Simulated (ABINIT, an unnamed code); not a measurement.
An input for ABINIT 10.8.3.22 (patched build) (AlP (F-43m)):

```
acell 3*1.0 Angstrom
rprim 
  -0.000000000000 2.725500000000 2.725500000000
  2.725500000000 -0.000000000000 2.725500000000
  2.725500000000 2.725500000000 -0.000000000000
ntypat 2
znucl 13 15
natom 2
typat 1 2
xred 
  0.000000000000 0.000000000000 0.000000000000
  0.250000000000 0.250000000000 0.250000000000
pp_dirpath "pseudos"
pseudos "Al.upf, P.upf"
ecut 18
ngkpt 4 4 4
nshiftk 1
shiftk 0 0 0
kptopt 1
chksymbreak 0
istwfk *1
occopt 1
irdwfk 1
optdriver 3
nband 110
ecuteps 5.2
inclvkb 2
awtr 1
symchi 1
indata_prefix "in"
outdata_prefix "out"
tmpdata_prefix "tmp"
```

The database entry behind the starting cell differs from later determinations by our own check (0.1 to 0.3 % short, probably kX units), so it need not match the best structure at ambient conditions.

```sh
abinit run.abi > log
```

Q: How long will it take on 1 MPI rank of Arm Neoverse V2, shared host, and how much memory?

It took 16 s; on shared hardware allow 8 s to 32 s. Peak host memory was 0.26 GiB.

[Paths, hosts, dates, memory and timing lines, banners, echoed tables and standing remarks are left out of the program output.]

[Logs are printed without paths, hosts, clocks, repeated set-up lines and the standing remarks that a program may print on its own settings, such as how far it seeks lower states.]

[Runs of the session that timed out or met a known fault of the program may be left out.]

[Hosts, paths, dates, database ids (printed as entryN), source tags and the programs' standing remarks are cut or masked in the printed files.]

[G0W0 gaps are taken among the corrected bands and points alone; a level outside them can change the order at an edge.]

[Where the unnamed code stands beside ABINIT at settings called matched, ABINIT's density can come from a denser mesh and the files from another edition; pairs whose starting gaps differed by over 0.03 eV were left out, so agreement reads better than it is.]
